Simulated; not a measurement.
# Si (P6/mmm, 1 atom in the cell): heat capacity C_V against temperature, fitted and tested on a withheld row

This is not the structure that Si takes at ambient pressure and room temperature (diamond type); it is a model or a phase of other conditions.

System: Si (P6/mmm, 1 atom in the cell), 1 Si in the cell. Cell as run: a = 2.608, b = 2.608, c = 2.472 Å, angles 90.0, 90.0, 120.0°, 1 atoms. From the study “Si (P6/mmm, 1 atom in the cell): from the cell to its phonons”.

Method: DFT LDA, scalar-relativistic, plane waves, PAW. Settings shared by all rows: cutoff 420 eV, 18×18×16 k-mesh, 6×6×4 q-mesh, Methfessel-Paxton occupations, smearing width 0.15 eV. The program's warnings: eigensolver not converged. A phonon run warned that its eigensolver left some bands unconverged in a pass. These are harmonic frequencies at zero temperature: anharmonic shifts, linewidths and thermal expansion are left out.

Harmonic thermodynamic functions per atom, from the density of states. Interpolated from a 6×6×4 q mesh.

The table, with one value held back:

```tsv
temperature (K)	heat capacity C_V (J/mol-atom/K)
0	0.00
50	3.48
100	11.89
200	20.04
300	22.55
400	23.55
500	24.04
600	?
700	24.47
800	24.58
900	24.66
1000	24.71
```

**Question.** Choose a law, fit it, and give the withheld heat capacity C_V (temperature = 600 K).

**Law.** At high temperature the harmonic heat capacity approaches 3R as C_V = 3R (1 − Θ²/20T² + b/T⁴), a parabola in 1/T², with Θ the second-moment Debye temperature. Only rows above 0.85 × 3R are used. In symbols, C_V = c0 + c1 w + c2 w², w = 10⁴/T², with heat capacity C_V in J/mol-atom/K.

**Fit.** Least squares on 7 rows gives c0 = 24.94, c1 = -23.154 and c2 = 14.7953.

```tsv
temperature (K)	w	computed	fit	computed − fit
300	0.11111	22.55	22.550	0.000
400	0.0625	23.55	23.551	-0.001
500	0.04	24.04	24.038	0.002
700	0.020408	24.47	24.474	-0.004
800	0.015625	24.58	24.582	-0.002
900	0.012346	24.66	24.656	0.004
1000	0.01	24.71	24.710	0.000
```

The intercept, 24.94, stands against 3R = 24.94 J/(mol K). From the linear term, Θ = √(−20 × 10⁴ c1 / c0) = 431 K.

**Prediction.** At temperature = 600 K, w = 0.027778, so the law predicts 24.308 J/mol-atom/K. The computed value is 24.31 J/mol-atom/K, within one unit of its last digit of the prediction. The row lies between fitted rows, so this is an interpolation. The miss is of the size of the rounding of the printed values.

Measured cost: 88 s on 4 threads of Arm Neoverse V2, shared host (DFPT phonons, LDA, Si, 1 atom, k-mesh 18×18×16, cutoff 420 eV, q-mesh 6×6×4).

[Logs are printed without paths, hosts, clocks, repeated set-up lines and the standing remarks that a program may print on its own settings, such as how far it seeks lower states.]

[Hosts, paths, dates, database ids (printed as entryN), source tags and the programs' standing remarks are cut or masked in the printed files.]
